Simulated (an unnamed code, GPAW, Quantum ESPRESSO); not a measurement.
# Monolayer MgTi2S4: surface electronic structure, part 3 of 3

Wanted: the bands by layer, the work function or ionisation potential, and valence spectra of monolayer MgTi2S4.

unnamed code, Quantum ESPRESSO 7.5 and GPAW 26.7.0; DFT, PBEsol, plane-wave PAW, default files, scalar-relativistic (the session's first sound run).

So far, work function, upper face (eV): 5.78 in steps 3, 4 and 6.

### 9. The same cell in GPAW

This step: DFT, PBEsol, PAW datasets of GPAW, plane waves, scalar-relativistic (GPAW 26.7.0).

GPAW, with its own PAW datasets and plane waves, is a further check on the main run's cell.

run.py reads:

```python
import json
import numpy as np
from ase import Atoms
from ase.parallel import paropen
from gpaw import GPAW, PW, FermiDirac, Mixer, MixerDif, setup_paths

setup_paths.insert(0, '.')
atoms = Atoms(['S', 'Ti', 'S', 'Mg', 'S', 'Ti', 'S'],
              cell=[[3.428047, -0.0, 0.0], [-1.714023, 2.968776, 0.0], [0.0, 0.0, 24.330889]],
              scaled_positions=[[0.666667, 0.333333, 0.686034], [0.333333, 0.666667, 0.630161], [0.666667, 0.333333, 0.564179], [-0.0, -0.0, 0.5], [0.333333, 0.666667, 0.435821], [0.666667, 0.333333, 0.369839], [0.333333, 0.666667, 0.313966]],
              pbc=(True, True, True))
params = dict(mode=PW(420),
              xc='PBEsol',
              kpts={'size': (12, 12, 1), 'gamma': True},
              occupations=FermiDirac(0.05),
              nbands=-8,
              maxiter=200,
              txt='gs.txt',
              mixer=Mixer(0.05, 8, 80))
atoms.calc = calc = GPAW(**params)
atoms.get_potential_energy()
ef = calc.get_fermi_level()
nk, ns = len(calc.get_ibz_k_points()), calc.get_number_of_spins()
out = dict(free=atoms.get_potential_energy(force_consistent=True), ef=ef, nel=calc.get_number_of_electrons(), cell=atoms.cell[:], frac=atoms.get_scaled_positions(wrap=False),
           eig=[[calc.get_eigenvalues(k, s) for k in range(nk)] for s in range(ns)], forces=atoms.get_forces(apply_constraint=False))
out['v'] = calc.get_electrostatic_potential().mean(axis=(0, 1))
out['site_potential'] = calc.get_atomic_electrostatic_potentials()
dos = calc.dos(shift_fermi_level=False)
e = ef + np.arange(-30, 12, 0.05)
out['e'], out['dos'] = e - ef, dos.raw_dos(e, width=0.15)
kpts = [[0.333333, 0.333333, 0.0], [0.316667, 0.316667, 0.0], [0.3, 0.3, 0.0], [0.283333, 0.283333, 0.0], ..., [0.35, 0.3, 0.0]]  # list cut here
bands = calc.fixed_density(kpts=kpts, symmetry='off', txt='bands.txt', convergence={'bands': -2})
out['band_e'] = [[bands.get_eigenvalues(k, s) for k in range(len(kpts))] for s in range(ns)]
bands.write('bands.gpw', mode='all')
with paropen('out.json', 'w') as f:
    json.dump(out, f, default=lambda a: a.tolist())
```

On the command line:

```console
gpaw-setup -f PBEsol S > setup.log
gpaw-setup -f PBEsol Ti > setup.log
gpaw-setup -f PBEsol Mg > setup.log
OMP_NUM_THREADS=1 mpirun -n 8 gpaw python run.py > run.log
```

Numbers from this step:

```yaml
free_energy: -42.70 eV
fermi_energy: 0.6137 eV
work_function_upper_face: 5.779 eV
work_function_lower_face: 5.779 eV
dos_at_the_fermi_level: 7.6 states/eV/cell
```

A(k,E), total over k along the path and E. Zero: Fermi level.

Ten even steps from '_' (0.08 eV⁻¹) to '@' (6.12 eV⁻¹), each cell a mean:
```
::::--++++==----::................::----==++%%@@@@##++==--::
++**++==--==++**####%%%%%%%%%%######********++====++******++
--::::::::::----==++##%%%%%%##**==----::....________....::--
::....____....--++==::......::--++--..________________..::::
--======--====--..______________..--====--::::::--========--
____....::....________________________::--------::......____
____________________________________________________________
____________________..........______________________________
------====--------==**%%@@@@**==------::::::::::::::--------
::::::::::--==++**##%%**++**##%%######%%%%%%%%%%##==--::::::
____..::==++====++**++**##**++**++----::::::::::::==--..____
--======::..::**%%##%%@@%%@@%%**####++--::::........::====--
--::....::==%%++::----......--==::--**==========--::....::--
--====++****--..--::__________::--....====--::::------====--
++++==++++::..::--______________::--....::==++++++****++++++
--==++==----++++..______________..====--::::--------====----
::------------....::::::::::::::....--::::::::::::::--==--::
**==::..::::________________________..::........______..--**
==------::::....____________________..::::..________..::--==
....::..........::......____....::::....::----::::------::..
____________________..........____________..::::::::..______
____________________________________________________________
```
Columns: k along the path (Å⁻¹) from 0 to 2.89; rows upwards: E (eV) from -7.7 to 2.03.

Peaks of A(k,E) at the labelled points: for each region the eleven nearest the zero at most, each over 6 % of that point's highest, and the highest may be left out; weight and spread sum the levels within three half widths or 0.3 eV, so near peaks share levels. Peaks of the spectral function, the first 40 of 69 rows:

| point | weight on | E (eV) | A (1/eV) | weight near the peak | rms spread of levels (eV) |
| --- | --- | --- | --- | --- | --- |
| K | total | -6.26 | 2.838 | 3 | 0.189 |
| K | total | -5.86 | 5.092 | 4 | 0.242 |
| K | total | -4.62 | 4.853 | 2 | 0 |
| K | total | -4.16 | 4.869 | 2 | 0.002 |
| K | total | -3.28 | 4.509 | 2 | 0 |
| K | total | -1.88 | 4.375 | 2 | 0 |
| K | total | 0.08 | 2.775 | 2 | 0.141 |
| K | total | 0.32 | 2.838 | 2 | 0.141 |
| K | total | 1.18 | 4.899 | 3 | 0.137 |
| K | total | 1.44 | 3.335 | 3 | 0.137 |
| K | top | -5.86 | 0.379 | 0.25 | 0.222 |
| K | top | -4.6 | 1.089 | 1.39 | 0.208 |
| K | top | -4.16 | 2.26 | 0.993 | 0.002 |
| K | top | -3.28 | 2.036 | 0.913 | 0 |
| K | top | -1.88 | 1.79 | 0.82 | 0 |
| K | top | 0.08 | 1.071 | 0.808 | 0.141 |
| K | top | 0.32 | 1.188 | 0.808 | 0.141 |
| K | top | 1.18 | 1.995 | 1.12 | 0.125 |
| K | middle | -6.26 | 2.348 | 2.462 | 0.191 |
| K | middle | -5.86 | 4.041 | 3.263 | 0.244 |
| K | middle | -4.62 | 2.365 | 1.062 | 0 |
| K | middle | -3.28 | 0.422 | 0.169 | 0 |
| K | middle | -1.88 | 0.691 | 0.312 | 0 |
| K | middle | 0.06 | 0.546 | 0.327 | 0.133 |
| K | middle | 1.46 | 0.978 | 0.585 | 0.137 |
| Γ | total | -6.94 | 2.163 | 1 | 0 |
| Γ | total | -5.38 | 2.204 | 1 | 0 |
| Γ | total | -2.86 | 8.526 | 5 | 0.089 |
| Γ | total | -1.84 | 9.634 | 5 | 0.057 |
| Γ | total | 1 | 6.145 | 6 | 0.148 |
| Γ | total | 1.26 | 8.8 | 6 | 0.148 |
| Γ | top | -6.94 | 0.411 | 0.188 | 0 |
| Γ | top | -5.38 | 0.701 | 0.32 | 0 |
| Γ | top | -2.86 | 1.885 | 1.156 | 0.098 |
| Γ | top | -1.86 | 3.323 | 1.732 | 0.055 |
| Γ | top | 0.98 | 2.2 | 1.991 | 0.152 |
| Γ | top | 1.26 | 2.766 | 1.991 | 0.152 |
| Γ | middle | -6.94 | 1.168 | 0.544 | 0 |
| Γ | middle | -5.38 | 0.693 | 0.31 | 0 |
| Γ | middle | -2.84 | 4.37 | 2.466 | 0.077 |

The planar mean, electrostatic potential oscillates, so the rows of the table below give means over windows of 1.52 Å about each position, cut where the curve ends. Its maxima inside the range that stand out by 2 % of the span (Å: eV): 8.3: -6.06, 9.8: -4.08, 11.5: -3.62, 12.9: -3.62, 14.5: -4.08, 16.0: -6.06. Its minima: 7.7: -15.6, 9.0: -14.2, 10.6: -16.8, 12.2: -8.97, 13.7: -16.8, 15.3: -14.2, 16.6: -15.6.

From the Fermi level. Table of planar mean, electrostatic potential by z; means over each step:

| z (Å) | planar mean, electrostatic potential (eV) |
| --- | --- |
| 0.76 | 5.78 |
| 2.28 | 5.78 |
| 3.80 | 5.78 |
| 5.32 | 5.72 |
| 6.84 | -0.690 |
| 8.36 | -10.7 |
| 9.88 | -9.01 |
| 11.40 | -7.53 |
| 12.92 | -7.48 |
| 14.44 | -9.03 |
| 15.96 | -10.7 |
| 17.48 | -0.838 |
| 19.00 | 5.71 |
| 20.52 | 5.78 |
| 22.04 | 5.78 |
| 23.56 | 5.78 |

The DOS has structure finer than the step of the table below, so its rows give means over 0.5 eV, whole bins alone (the curve runs from -16.4 to 2.05 eV). Peaks (eV: height): -12.05: 6.57, -6.45: 4.91, -5.25: 4.88, -4.65: 6.24, -1.95: 10.0, -0.05: 8.41, 1.55: 11.5.

Table of DOS by E, zero at the Fermi level; means over each step:

| E (eV) | DOS (states/eV/cell) |
| --- | --- |
| -16.0 | 0 |
| -15.5 | 0.0273 |
| -15.0 | 0.614 |
| -14.5 | 1.52 |
| -14.0 | 2.75 |
| -13.5 | 3.07 |
| -13.0 | 0.715 |
| -12.5 | 3.01 |
| -12.0 | 4.26 |
| -11.5 | 0.0371 |
| -11.0 | 0 |
| -10.5 | 0 |
| -10.0 | 0 |
| -9.5 | 0 |
| -9.0 | 0 |
| -8.5 | 0 |
| -8.0 | 0 |
| -7.5 | 0.00310 |
| -7.0 | 1.08 |
| -6.5 | 3.96 |
| -6.0 | 1.45 |
| -5.5 | 2.79 |
| -5.0 | 3.94 |
| -4.5 | 5.26 |
| -4.0 | 5.11 |
| -3.5 | 4.54 |
| -3.0 | 5.07 |
| -2.5 | 5.08 |
| -2.0 | 8.51 |
| -1.5 | 1.21 |
| -1.0 | 0 |
| -0.5 | 0.488 |
| 0.0 | 5.65 |
| 0.5 | 1.45 |
| 1.0 | 3.81 |
| 1.5 | 9.65 |

Levels are drawn here with a half width of 0.15 eV, so heights of A(k,E) don't compare between steps with other widths.

### 10. Cross-check between programs

Each program ran the same cell and functional with its own potentials and basis. Levels are from each run's zero of energy.

| quantity | unnamed code | QE | GPAW |
| --- | --- | --- | --- |
| work function, upper face (eV) | 5.78 | 5.78 | 5.78 |
| level at K (eV) | 0.05 | 0.05 | 0.06 |
| level at K (eV) | 0.34 | 0.34 | 0.34 |
| level at K (eV) | 1.18 | 1.18 | 1.18 |
| level at K (eV) | 1.47 | 1.47 | 1.47 |
| level at Γ (eV) | 0.95 | 0.95 | 0.95 |
| level at Γ (eV) | 0.97 | 0.97 | 0.97 |
| level at Γ (eV) | 1.23 | 1.22 | 1.23 |
| level at Γ (eV) | 1.31 | 1.31 | 1.31 |
| level at M (eV) | -0.19 | -0.19 | -0.19 |
| level at M (eV) | -0.14 | -0.14 | -0.14 |
| level at M (eV) | 1.64 | 1.64 | 1.64 |
| level at M (eV) | 1.71 | 1.71 | 1.71 |

### 11. Results

```json
{"work function": "5.78 eV"}
```

In words: The Fermi level of monolayer MgTi2S4 lies 5.78 eV below the vacuum. At 21.2 eV the valence spectrum has its highest listed peaks within 10.8 eV at 0.1 eV (Ti 3d), 2.0 eV (S 3p), 3.0 eV (S 3p), 3.9 eV (S 3p) and 4.0 eV (S 3p). At 1486.7 eV the valence spectrum has its highest listed peaks within 13 eV at 1.9 eV (S 3p), 3.1 eV (S 3p), 4.7 eV (S 3p) and 12.2 eV (S 3s). The shell named is the one with most of the intensity, cross sections included, not always the one with most states there. In the main run, from 1486.7 eV towards hard X-rays the S 3s share grows by 22 points, as its cross section falls more slowly with photon energy than those of the shells it gains on. The plane-wave programs agree on the work function, upper face to 0.01 eV. Over the 12 levels in this table, those of QE differ from the unnamed code's by 0.000 eV on average and 0.002 eV at most, matching each to the nearest level within 0.3 eV. Over the 12 levels in this table, those of GPAW differ from the unnamed code's by 0.001 eV on average and 0.002 eV at most, matching each to the nearest level within 0.3 eV. The run has no spin polarisation and ends without a clear gap; magnetic or distorted states weren't searched for. The structure comes from a computed Materials Project entry, not from a measurement. The in-plane lattice is the parent's, not this functional's own. Small or evenly spaced maxima in the DOS and spectra can be ripples of the k-mesh.

[Logs are printed without paths, hosts, clocks, repeated set-up lines and the standing remarks that a program may print on its own settings, such as how far it seeks lower states.]

[Hosts, paths, dates, database ids (printed as entryN), source tags and the programs' standing remarks are cut or masked in the printed files.]

[Maps of the electrostatic potential energy from the unnamed code leave out the sawtooth potential of an applied field or a dipole correction, so their vacuum need not be flat; work functions include it.]
